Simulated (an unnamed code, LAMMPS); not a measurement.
# Settings and their price: aqueous Li+ and acetate, 2.8 mol of salt per kg of water at 400 K (133 atoms)

Density of this cell: 1.06 g/cm³. The cell holds 133 atoms: 4 C, 43 O, 84 H and 2 Li. Its edges and angles: a = 10.924 Å, b = 10.924 Å, c = 10.924 Å, α = 90.0°, β = 90.0°, γ = 90.0°. 39 H2O, 2 Li+, 2 acetate placed at random, at 1.06 g/cm³; overlaps pushed apart, then 10 ps at 420 K with Joung-Cheatham ions (J. Phys. Chem. B 112, 9020 (2008)); MMFF94 bonds, angles, torsions, charges and radii (Halgren, J. Comput. Chem. 17, 490 (1996)) in harmonic and 12-6 forms; SPC/E water (Berendsen, Grigera and Straatsma, J. Phys. Chem. 91, 6269 (1987)). Snapshot after 20 ps at 400 K and fixed volume.

Geometry: as built.

Reference run: Kohn-Sham DFT, PBE+D3(BJ), PAW (set soft_2), plane waves (unnamed code), cutoff 420 eV, Γ point, gaussian smearing of 0.05 eV.

* r.m.s. force component: 0.6886 eV/Å
* pressure: -1.983 GPa
* gap (highest filled to lowest empty level): 3.792 eV
* SCF cycles: 9
* time: 6.8 s on 4 threads of AMD EPYC 9R45, shared host

Variants, in no order:
A. k-mesh 2×2×2
B. own harder PAW set (930 eV)
C. functional HSE06+D3(BJ)
D. cutoff 200 eV
E. functional BLYP+D3(BJ)

Q: Order the variants from the smallest to the largest r.m.s. change of the forces.

A, B, E, C, D.

```
                       variant  Δ force, r.m.s. (meV/Å)  share of r.m.s. force (%)
               A. k-mesh 2×2×2                     1.42                      0.206
B. own harder PAW set (930 eV)                     11.7                       1.70
     E. functional BLYP+D3(BJ)                     49.7                       7.22
    C. functional HSE06+D3(BJ)                      352                       51.1
              D. cutoff 200 eV                      586                       85.2
```

[Logs are printed without paths, hosts, clocks, repeated set-up lines and the standing remarks that a program may print on its own settings, such as how far it seeks lower states.]

[Hosts, paths, dates, database ids (printed as entryN), source tags and the programs' standing remarks are cut or masked in the printed files.]

[The MMFF94 radii named for the starting cell were scaled by 0.96; in molecules described by MMFF94, hydrogen bound to N, O or S took a small fixed 12-6 site in their place.]
